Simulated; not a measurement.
# Decaying states in the gap of Ca2NF, part 2 of 2

Aim: the decay constants that govern tunnelling through Ca2NF.

PBE DFT, plane waves, PAW files (the session's first sound run).

So far, gap on the k-mesh (eV): step 2 (band edges) 1.98.

## (5) Decaying states in the gap, plane (101), k-mesh 7×7×7

Level of this step: PBE DFT, plane waves, PAW files; complex bands by layer matching along the plane's normal.

The same for the (101) plane, at (0, 0) and (0.5, 0), to see how the decay depends on direction.

input.yaml reads:

```yaml
crystal:
  lattice:
    - [3.5434832204, 0.0, 0.0]
    - [1.7717416102, 5.9107070451, 0.0]
    - [1.7717416102, 0.5310816979, 3.0224422625]
  atoms:
    - { symbol: Ca, position: [0.261402, 0.215794, 0.261402] }
    - { symbol: Ca, position: [0.738598, 0.784206, 0.738598] }
    - { symbol: "N", position: [0.0, 0.0, 0.0] }
    - { symbol: F, position: [0.5, 0.5, 0.5] }
kpoints:
  mp_grid: { grid: [7, 7, 7] }
scf:
  occupations: { method: fixed }
hamiltonian:
  xc: pbe
output:
  eigenvalues: true
  transmission:
    leads: [[0, 0]]
    kpoints: [[0.0, 0.0], [0.5, 0.0]]
    e_range: [-1.0, 2.98]
    de: 0.07
```

Launch:

```sh
dft run input.yaml --threads 2 --pin off --max-ram 4096MiB --backend cpu --events-out ev --progress --plain --runs-dir out
```

Numbers of over 12 decimals in the logs are rounded to 6 here.

The program printed:

```text
[...]
Crystal: 4 atoms, lattice volume = 63.304 Å³
Basis set: ecut = 420 eV, 1219 PW (Γ)
Bands: 20, of which v1, the nominal top of the filled ones, is band 16 counted from 1 (15 counted from 0)
Symmetry: 12 space group operations
[...]
k-points: 44 of 343
[...]
SCF iter   1: F=—  HF=-4831.444000 eV  |F-HF|=—  |Δ(HF+E_count)|=         —  Δρ=2.19e-3  dr2=2.82e-3  ethr=1.77e-3  ⟨swp⟩=4.1  Hψ=3893  notcnv=0  defer=53
[...]
SCF iter   7: F=-4831.443950 eV  HF=-4831.443950 eV  |F-HF|=5.80e-10  |Δ(HF+E_count)|=   1.61e-7  Δρ=2.78e-6  dr2=3.85e-9  ethr=3.13e-10  ⟨swp⟩=5.7  Hψ=3787  notcnv=0
SCF 1 converged in 7 iterations: F = -4831.443950 eV  dr2 = 3.85e-9
[...]
transmission: 6 of 12 steps passed
transmission: 12 of 12 steps passed
SCF converged after 7 iterations
Free energy (F): -4831.443950 eV
[...]
Internal energy: -4831.443950 eV  (E = F + TS)
E sigma→0 (E₀):  -4831.443950 eV
Fermi energy:    7.767545 eV
[...]
--- Band table (eV; the first three rows and the last of 44) ---
  k-point 0: bands = [... 12 lower, 2.3940, 6.6678, 7.7675, 7.7675, 9.7448, 12.4940, 12.4940, 12.7224]
  k-point 1: bands = [... 12 lower, 2.3729, 6.7765, 7.3366, 7.7626, 10.3405, 12.0603, 12.8215, 12.9749]
  k-point 2: bands = [... 12 lower, 2.3242, 6.8180, 7.0928, 7.7487, 11.1918, 11.4263, 12.9470, 13.5631]
  k-point 43: bands = [... 12 lower, 2.1618, 6.8645, 7.2121, 7.4910, 11.5366, 11.7924, 12.7148, 13.5724]
--- Transmission ---
  basis      : 183 plane waves across, 6 finite elements along
  points     : 2, as listed
[...]
crystal 0  : Ca2N1F1, at the sites [0, 0], period 3.0224 Å: whole cells are its period
[...]
channels       : 0.000000e0 a spin
[...]
slowest decay  : 0.2298 /Å at (0.0000, 0.0000)
```

The job ended after 87 s (2 threads of Arm Neoverse N1, shared host; peak memory 0.48 GiB).

This step gave:

- Fermi energy: 7.768 eV
- level to which the leads are filled: 0.9886 eV from the Fermi level
- decay constant at the filling level, zone centre: 0.2298 Å⁻¹
- decay constant at the filling level, slowest listed point: 0.2298 Å⁻¹

K parallel (0, 0); values up to 1.5 1/Å, a degenerate pair printed once or twice; energies at which all values exceed this have no row. Im kz of the slowest decaying states against energy, zero at the highest filled level on the SCF mesh:

| energy (eV) | decay 1 (Å⁻¹) | decay 2 (Å⁻¹) | decay 3 (Å⁻¹) | decay 4 (Å⁻¹) |
| --- | --- | --- | --- | --- |
| -1.00 | 0.576 | 0.780 | 0.907 | 0.922 |
| -0.86 | 0.588 | 0.754 | 0.903 | 0.909 |
| -0.72 | 0.600 | 0.727 | 0.882 | 0.910 |
| -0.51 | 0.616 | 0.680 | 0.844 | 0.875 |
| -0.37 | 0.0568 | 0.626 | 0.641 | 0.806 |
| -0.23 | 0.314 | 0.584 | 0.634 | 0.703 |
| -0.09 | 0.474 | 0.488 | 0.641 | 0.687 |
| -0.02 | 0.501 | 0.591 | 0.644 | 0.897 |
| 0.12 | 0.121 | 0.522 | 0.649 | 0.651 |
| 0.26 | 0.167 | 0.537 | 0.653 | 0.710 |
| 0.40 | 0.194 | 0.548 | 0.655 | 0.736 |
| 0.54 | 0.212 | 0.557 | 0.656 | 0.750 |
| 0.75 | 0.226 | 0.567 | 0.656 | 0.758 |
| 0.89 | 0.230 | 0.572 | 0.655 | 0.759 |
| 1.03 | 0.229 | 0.575 | 0.653 | 0.758 |
| 1.17 | 0.224 | 0.577 | 0.650 | 0.755 |
| 1.38 | 0.208 | 0.579 | 0.644 | 0.746 |
| 1.52 | 0.191 | 0.579 | 0.639 | 0.739 |
| 1.66 | 0.166 | 0.578 | 0.633 | 0.731 |
| 1.80 | 0.130 | 0.577 | 0.627 | 0.721 |
| 2.01 | 0.574 | 0.616 | 0.705 | 0.726 |
| 2.15 | 0.571 | 0.608 | 0.686 | 0.693 |
| 2.29 | 0.568 | 0.600 | 0.643 | 0.680 |
| 2.43 | 0.565 | 0.591 | 0.597 | 0.666 |
| 2.64 | 0.516 | 0.560 | 0.577 | 0.642 |
| 2.78 | 0.452 | 0.556 | 0.567 | 0.626 |
| 2.92 | 0.374 | 0.553 | 0.557 | 0.608 |

K parallel (0, 0). Table of Re kz of states that move upwards by energy, zero at the highest filled level on the SCF mesh:

| energy (eV) | channel 1 (Å⁻¹) | channel 2 (Å⁻¹) |
| --- | --- | --- |
| -1.00 | -0.630 | 0.285 |
| -0.86 | -0.531 | 0.443 |
| -0.79 | - | - |
| -0.65 | -0.413 | 0.616 |
| -0.58 | -0.374 | 0.679 |
| -0.44 | -0.301 | 0.839 |
| -0.37 | -0.266 | - |
| -0.23 | -0.195 | - |
| -0.16 | -0.157 | - |
| -0.02 | -0.604 | -0.0512 |
| 0.05 | - | - |
| 0.19 | - | - |
| 0.26 | - | - |
| 0.40 | - | - |
| 0.47 | - | - |
| 0.61 | - | - |
| 0.68 | - | - |
| 0.82 | - | - |
| 0.89 | - | - |
| 1.03 | - | - |
| 1.10 | - | - |
| 1.24 | - | - |
| 1.31 | - | - |
| 1.45 | - | - |
| 1.52 | - | - |
| 1.66 | - | - |
| 1.73 | - | - |
| 1.87 | - | - |
| 1.94 | - | - |
| 2.08 | 0.107 | - |
| 2.15 | 0.142 | - |
| 2.29 | 0.199 | - |
| 2.36 | 0.224 | - |
| 2.50 | 0.273 | - |
| 2.57 | 0.296 | - |
| 2.71 | 0.343 | - |
| 2.78 | 0.366 | - |
| 2.92 | 0.413 | - |

K parallel (0.5, 0); values up to 1.5 1/Å, a degenerate pair printed once or twice; energies at which all values exceed this have no row. Table of Im kz of the slowest decaying states by energy, zero at the highest filled level on the SCF mesh:

| energy (eV) | decay 1 (Å⁻¹) | decay 2 (Å⁻¹) | decay 3 (Å⁻¹) | decay 4 (Å⁻¹) |
| --- | --- | --- | --- | --- |
| -1.00 | 0.724 | 0.803 | 0.888 | 1.04 |
| -0.79 | 0.151 | 0.707 | 0.758 | 0.826 |
| -0.58 | 0.140 | 0.688 | 0.696 | 0.785 |
| -0.44 | 0.594 | 0.668 | 0.727 | 0.788 |
| -0.23 | 0.278 | 0.655 | 0.747 | 0.800 |
| -0.02 | 0.0381 | 0.0938 | 0.460 | 0.628 |
| 0.19 | 0.237 | 0.312 | 0.510 | 0.594 |
| 0.40 | 0.305 | 0.453 | 0.531 | 0.531 |
| 0.54 | 0.331 | 0.509 | 0.539 | 0.733 |
| 0.75 | 0.354 | 0.529 | 0.546 | 0.714 |
| 0.96 | 0.363 | 0.542 | 0.549 | 0.696 |
| 1.17 | 0.360 | 0.550 | 0.551 | 0.679 |
| 1.38 | 0.348 | 0.552 | 0.553 | 0.662 |
| 1.52 | 0.334 | 0.552 | 0.553 | 0.651 |
| 1.73 | 0.305 | 0.549 | 0.553 | 0.636 |
| 1.94 | 0.266 | 0.541 | 0.552 | 0.621 |
| 2.15 | 0.210 | 0.527 | 0.550 | 0.606 |
| 2.36 | 0.120 | 0.483 | 0.536 | 0.547 |
| 2.50 | 0.423 | 0.545 | 0.566 | 0.579 |
| 2.71 | 0.350 | 0.539 | 0.563 | 0.581 |
| 2.92 | 0.268 | 0.533 | 0.545 | 0.584 |

At the listed wavevectors the last open channel is at -0.02 eV and the next at +2.01 eV on the grid. At +0.96 eV, the grid energy nearest the filling level (the middle of the gap on the SCF mesh), the slowest state at the listed wavevectors decays with κ = 0.230 Å⁻¹, its amplitude falling by e over 4.4 Å; the first such run, plane (001), gave 0.289 Å⁻¹.

## (6) Band edges at another level

Against step 2, at the same geometry, the functional changes.

Total energies of two functionals don't compare.

This step: PBEsol DFT, plane waves, PAW files.

The edges again with PBEsol, at the same atoms.

input.yaml reads:

```yaml
crystal:
  lattice:
    - [1.7717416102, 1.0229154956, 5.8215205627]
    - [-1.7717416102, 1.0229154956, 5.8215205627]
    - [0.0, -2.0458309912, 5.8215205627]
  atoms:
    - { symbol: Ca, position: [0.261402, 0.261402, 0.261402] }
    - { symbol: Ca, position: [0.738598, 0.738598, 0.738598] }
    - { symbol: "N", position: [0.0, 0.0, 0.0] }
    - { symbol: F, position: [0.5, 0.5, 0.5] }
kpoints:
  mp_grid: { grid: [7, 7, 7] }
  band_path: { path: [VBM, CBM], npoints: 30 }
scf:
  occupations: { method: fixed }
hamiltonian:
  xc: pbesol
output:
  eigenvalues: true
```

The program printed:

```text
[...]
Crystal: 4 atoms, lattice volume = 63.304 Å³
Basis set: ecut = 420 eV, 1219 PW (Γ), FFT grids on a1−a3, a2−a3, a3
Bands: 20, of which v1, the nominal top of the filled ones, is band 16 counted from 1 (15 counted from 0)
Symmetry: 12 space group operations
[...]
k-points: 44 of 343
[...]
SCF iter   1: F=—  HF=-4772.016388 eV  |F-HF|=—  |Δ(HF+E_count)|=         —  Δρ=1.18e-2  dr2=9.29e-2  ethr=1.77e-3  ⟨swp⟩=4.1  Hψ=3871  notcnv=0  defer=57
[...]
SCF iter   7: F=-4771.995092 eV  HF=-4771.995092 eV  |F-HF|=4.25e-9  |Δ(HF+E_count)|=   4.50e-8  Δρ=8.45e-6  dr2=3.25e-8  ethr=3.13e-10  ⟨swp⟩=6.6  Hψ=3880  notcnv=0
SCF 1 converged in 7 iterations: F = -4771.995092 eV  dr2 = 3.25e-8
[...]
NSCF: frozen V_eff on 32 k-points
[...]
SCF converged after 7 iterations
Free energy (F): -4771.995092 eV
[...]
Internal energy: -4771.995092 eV  (E = F + TS)
E sigma→0 (E₀):  -4771.995092 eV
Fermi energy:    7.606864 eV
[...]
--- Band table (eV; the first three rows and the last of 44) ---
  k-point 0: bands = [... 12 lower, 2.2921, 6.4920, 7.6069, 7.6069, 9.4829, 12.3253, 12.3253, 12.5557]
  k-point 1: bands = [... 12 lower, 2.2707, 6.6003, 7.1602, 7.6017, 10.0903, 11.8759, 12.6590, 12.8139]
  k-point 2: bands = [... 12 lower, 2.2214, 6.6339, 6.9193, 7.5874, 10.9529, 11.2247, 12.7661, 13.3884]
  k-point 43: bands = [... 12 lower, 2.2780, 6.2595, 7.2956, 7.5608, 10.6334, 11.8204, 12.2547, 12.9660]
```

The job ended after 16 s (2 threads; peak memory 0.32 GiB; 20 s of CPU time).

Numbers from this step:

```
free energy        : -4771.9951 eV
Fermi energy       : 7.607 eV
gap on the k-mesh  : 1.876 eV
gap on path        : 1.876 eV, by band count; negative where bands overlap
direct gap on path : 1.876 eV
```

Levels at VBM (eV): -5.80, -5.31, -5.31, -1.11, 0.00, 0.00, 1.88, 4.72, 4.72, 4.95.

The searched edges give 1.88 eV, as on the mesh.

Between step 2 and this run (PBEsol) the value for the gap on the k-mesh moves from 1.98 eV to 1.88 eV.

## (7) Complex bands at another level

This step: PBEsol DFT, plane waves, PAW files; complex bands by layer matching along the plane's normal.

The complex bands at that level, over its own gap, at (0, 0) and (0.5, 0).

input.yaml reads:

```yaml
crystal:
  lattice:
    - [3.5434832204, 0.0, 0.0]
    - [1.7717416102, 3.0687464867, 0.0]
    - [0.0, 2.0458309912, 5.8215205627]
  atoms:
    - { symbol: Ca, position: [0.261402, 0.477196, 0.784206] }
    - { symbol: Ca, position: [0.738598, 0.522804, 0.215794] }
    - { symbol: "N", position: [0.0, 0.0, 0.0] }
    - { symbol: F, position: [0.5, 0.0, 0.5] }
kpoints:
  mp_grid: { grid: [8, 8, 8] }
scf:
  occupations: { method: fixed }
hamiltonian:
  xc: pbesol
output:
  eigenvalues: true
  transmission:
    leads: [[0, 0]]
    kpoints: [[0.0, 0.0], [0.5, 0.0]]
    e_range: [-1.0, 2.88]
    de: 0.08
```

The program printed:

```text
[...]
Crystal: 4 atoms, lattice volume = 63.304 Å³
Basis set: ecut = 420 eV, 1219 PW (Γ)
Bands: 20, of which v1, the nominal top of the filled ones, is band 16 counted from 1 (15 counted from 0)
Symmetry: 12 space group operations
[...]
k-points: 65 of 512
[...]
SCF iter   1: F=—  HF=-4772.016431 eV  |F-HF|=—  |Δ(HF+E_count)|=         —  Δρ=1.19e-2  dr2=9.32e-2  ethr=1.77e-3  ⟨swp⟩=4.1  Hψ=5722  notcnv=0  defer=72
[...]
SCF iter   7: F=-4771.995125 eV  HF=-4771.995125 eV  |F-HF|=4.26e-9  |Δ(HF+E_count)|=   5.90e-8  Δρ=8.53e-6  dr2=3.21e-8  ethr=3.13e-10  ⟨swp⟩=6.6  Hψ=5745  notcnv=0
SCF 1 converged in 7 iterations: F = -4771.995125 eV  dr2 = 3.21e-8
[...]
transmission: 9 of 18 steps passed
transmission: 18 of 18 steps passed
SCF converged after 7 iterations
Free energy (F): -4771.995125 eV
[...]
Internal energy: -4771.995125 eV  (E = F + TS)
E sigma→0 (E₀):  -4771.995125 eV
Fermi energy:    7.606714 eV
[...]
--- Band table (eV; the first three rows and the last of 65) ---
  k-point 0: bands = [... 12 lower, 2.2922, 6.4919, 7.6067, 7.6067, 9.4829, 12.3253, 12.3253, 12.5557]
  k-point 1: bands = [... 12 lower, 2.2940, 6.4022, 7.5958, 7.5958, 9.6263, 12.3724, 12.3724, 12.4999]
  k-point 2: bands = [... 12 lower, 2.2983, 6.2033, 7.5697, 7.5697, 9.9763, 12.3568, 12.5014, 12.5014]
  k-point 64: bands = [... 12 lower, 2.0542, 6.6443, 7.0850, 7.2895, 11.6642, 12.1013, 12.1792, 12.7381]
--- Transmission ---
  basis      : 91 plane waves across, 9 finite elements along
  points     : 2, as listed
[...]
crystal 0  : Ca2N1F1, at the sites [0, 0], period 5.8215 Å: whole cells are its period
[...]
channels       : 0.000000e0 a spin
[...]
slowest decay  : 0.2817 /Å at (0.0000, 0.0000)
```

Elapsed: 21 s, on 2 threads; peak memory 0.33 GiB.

This step gave:

```yaml
level_to_which_the_leads_are_filled: 0.9381 eV from the Fermi level
decay_constant_at_the_filling_level_zone_centre: 0.2817 Å⁻¹
decay_constant_at_the_filling_level_slowest_listed_point: 0.2817 Å⁻¹
```

K parallel (0, 0); values up to 1.5 1/Å, a degenerate pair printed once or twice; energies at which all values exceed this have no row. The Im kz of the slowest decaying states by energy, zero at the highest filled level on the SCF mesh:

| energy (eV) | decay 1 (Å⁻¹) | decay 2 (Å⁻¹) | decay 3 (Å⁻¹) | decay 4 (Å⁻¹) |
| --- | --- | --- | --- | --- |
| -1.0000 | 0.140 | 0.712 | 1.01 | 1.18 |
| -0.7600 | 0.225 | 0.656 | 0.997 | 1.16 |
| -0.5200 | 0.268 | 0.579 | 0.982 | 1.14 |
| -0.2800 | 0.293 | 0.452 | 0.965 | 1.12 |
| -0.0400 | 0.306 | 0.949 | 1.10 | - |
| 0.2800 | 0.311 | 0.476 | 0.926 | 1.07 |
| 0.5200 | 0.306 | 0.563 | 0.909 | 1.04 |
| 0.7600 | 0.294 | 0.613 | 0.891 | 1.02 |
| 1.0000 | 0.274 | 0.645 | 0.873 | 0.991 |
| 1.2400 | 0.245 | 0.668 | 0.854 | 0.964 |
| 1.4800 | 0.202 | 0.683 | 0.834 | 0.936 |
| 1.7200 | 0.133 | 0.693 | 0.814 | 0.907 |
| 1.9600 | 0.699 | 0.792 | 0.876 | - |
| 2.2800 | 0.700 | 0.762 | 0.834 | - |
| 2.5200 | 0.696 | 0.739 | 0.800 | - |
| 2.7600 | 0.688 | 0.714 | 0.767 | - |

K parallel (0.5, 0); values up to 1.5 1/Å, a degenerate pair printed once or twice; energies at which all values exceed this have no row. Table of Im kz of the slowest decaying states by energy, zero at the highest filled level on the SCF mesh:

| energy (eV) | decay 1 (Å⁻¹) | decay 2 (Å⁻¹) | decay 3 (Å⁻¹) | decay 4 (Å⁻¹) |
| --- | --- | --- | --- | --- |
| -1.00 | 0.376 | 0.671 | 0.953 | 1.16 |
| -0.84 | 0.456 | 0.603 | 0.923 | 1.22 |
| -0.60 | 0.456 | 0.537 | 0.861 | 1.20 |
| -0.44 | 0.263 | 0.579 | 0.803 | 1.18 |
| -0.20 | 0.259 | 0.631 | 0.647 | 1.16 |
| -0.04 | 0.369 | 0.659 | 1.15 | 1.30 |
| 0.12 | 0.415 | 0.626 | 0.681 | 1.14 |
| 0.36 | 0.444 | 0.708 | 0.783 | 1.12 |
| 0.52 | 0.450 | 0.721 | 0.838 | 1.11 |
| 0.76 | 0.446 | 0.736 | 0.893 | 1.09 |
| 0.92 | 0.438 | 0.743 | 0.919 | 1.08 |
| 1.08 | 0.426 | 0.749 | 0.940 | 1.07 |
| 1.32 | 0.400 | 0.754 | 0.964 | 0.991 |
| 1.48 | 0.378 | 0.756 | 0.954 | 0.976 |
| 1.72 | 0.335 | 0.756 | 0.913 | 0.991 |
| 1.88 | 0.299 | 0.754 | 0.889 | 0.998 |
| 2.04 | 0.253 | 0.752 | 0.868 | 1.00 |
| 2.28 | 0.148 | 0.746 | 0.839 | 1.01 |
| 2.44 | 0.741 | 0.821 | 1.01 | 1.08 |
| 2.68 | 0.730 | 0.795 | 1.02 | 1.05 |
| 2.84 | 0.722 | 0.779 | 1.02 | 1.03 |

At the listed wavevectors the last open channel is at -0.04 eV and the next at +1.88 eV on the grid. At +0.92 eV, the grid energy nearest the filling level (the middle of the gap on the SCF mesh), the slowest state at the listed wavevectors decays with κ = 0.282 Å⁻¹, its amplitude falling by e over 3.5 Å; the first such run, plane (001), gave 0.289 Å⁻¹.

## (8) The same cell, other settings

This step: PBE DFT, plane waves, PAW files; complex bands by layer matching along the plane's normal; changed: output.transmission.leads = [[0, 7]], scf.max_iter = 80.

This run repeats an earlier one, its twin (the complex run, plane (001)), with two settings changed (output.transmission.leads, scf.max_iter; files written aside). The setting was drawn as a possible misstep, on purpose. Where the input is shown as a difference, that is against the step before, not the twin.

input.yaml, as its differences from that of step 7:

```diff
@@ -14,4 +14,5 @@
   occupations: { method: fixed }
+  max_iter: 80
 hamiltonian:
-  xc: pbesol
+  xc: pbe
 output:
@@ -19,5 +20,5 @@
   transmission:
-    leads: [[0, 0]]
+    leads: [[0, 7]]
     kpoints: [[0.0, 0.0], [0.5, 0.0]]
-    e_range: [-1.0, 2.88]
+    e_range: [-1.0, 2.98]
     de: 0.08
```

The program printed:

```text
Error: inconsistent input (output.transmission.leads, crystal): the lead [0, 7] names a site that the cell does not have: it has 4, counted from 0.
List the leads and leave barriers out. Name each by two sites of one ion a step apart, counted from 0. A search, which can't tell a lead from a barrier or a film with its gap, finds:
  [2, 2]  Ca2N1F1, period 5.8215 Å from a height of 3.04 Å
```

It took 0.1 s on 2 threads; peak memory 0.09 GiB.

The input was rejected at the start.

The program's message: “Error: inconsistent input (output.transmission.leads, crystal): the lead [0, 7] names a site that the cell does not have: it has 4, counted from 0.”

The change that led to it: output.transmission.leads = [[0, 7]].

## (9) Outcome

```
band gap                                         : 1.98 eV
least decay constant at mid-gap, normal to (001) : 0.289 Å⁻¹
least decay constant at mid-gap, normal to (101) : 0.230 Å⁻¹
least decay constant on a mesh, normal to (001)  : 0.290 Å⁻¹
least decay constant, PBEsol                     : 0.282 Å⁻¹
```

**Reading.** With PBE, the slowest decay at the wavevectors tried is κ = 0.230 Å⁻¹, normal to (101). Through such a film the transmission near mid-gap falls as exp(−2κd), a factor of ten every 5.0 Å. The decay depends on direction: 1.3 times faster normal to (001). A free electron under a barrier of half the gap would need a mass of 0.20 mₑ to decay at this rate. With PBEsol the gap goes from 1.98 to 1.88 eV and the decay constant, over the first 2 listed wavevectors, from 0.289 to 0.282 Å⁻¹. A semilocal functional narrows gaps, so real decay constants are likely larger.

[Logs are printed without paths, hosts, clocks, repeated set-up lines and the standing remarks that a program may print on its own settings, such as how far it seeks lower states.]

[Hosts, paths, dates, database ids (printed as entryN), source tags and the programs' standing remarks are cut or masked in the printed files.]
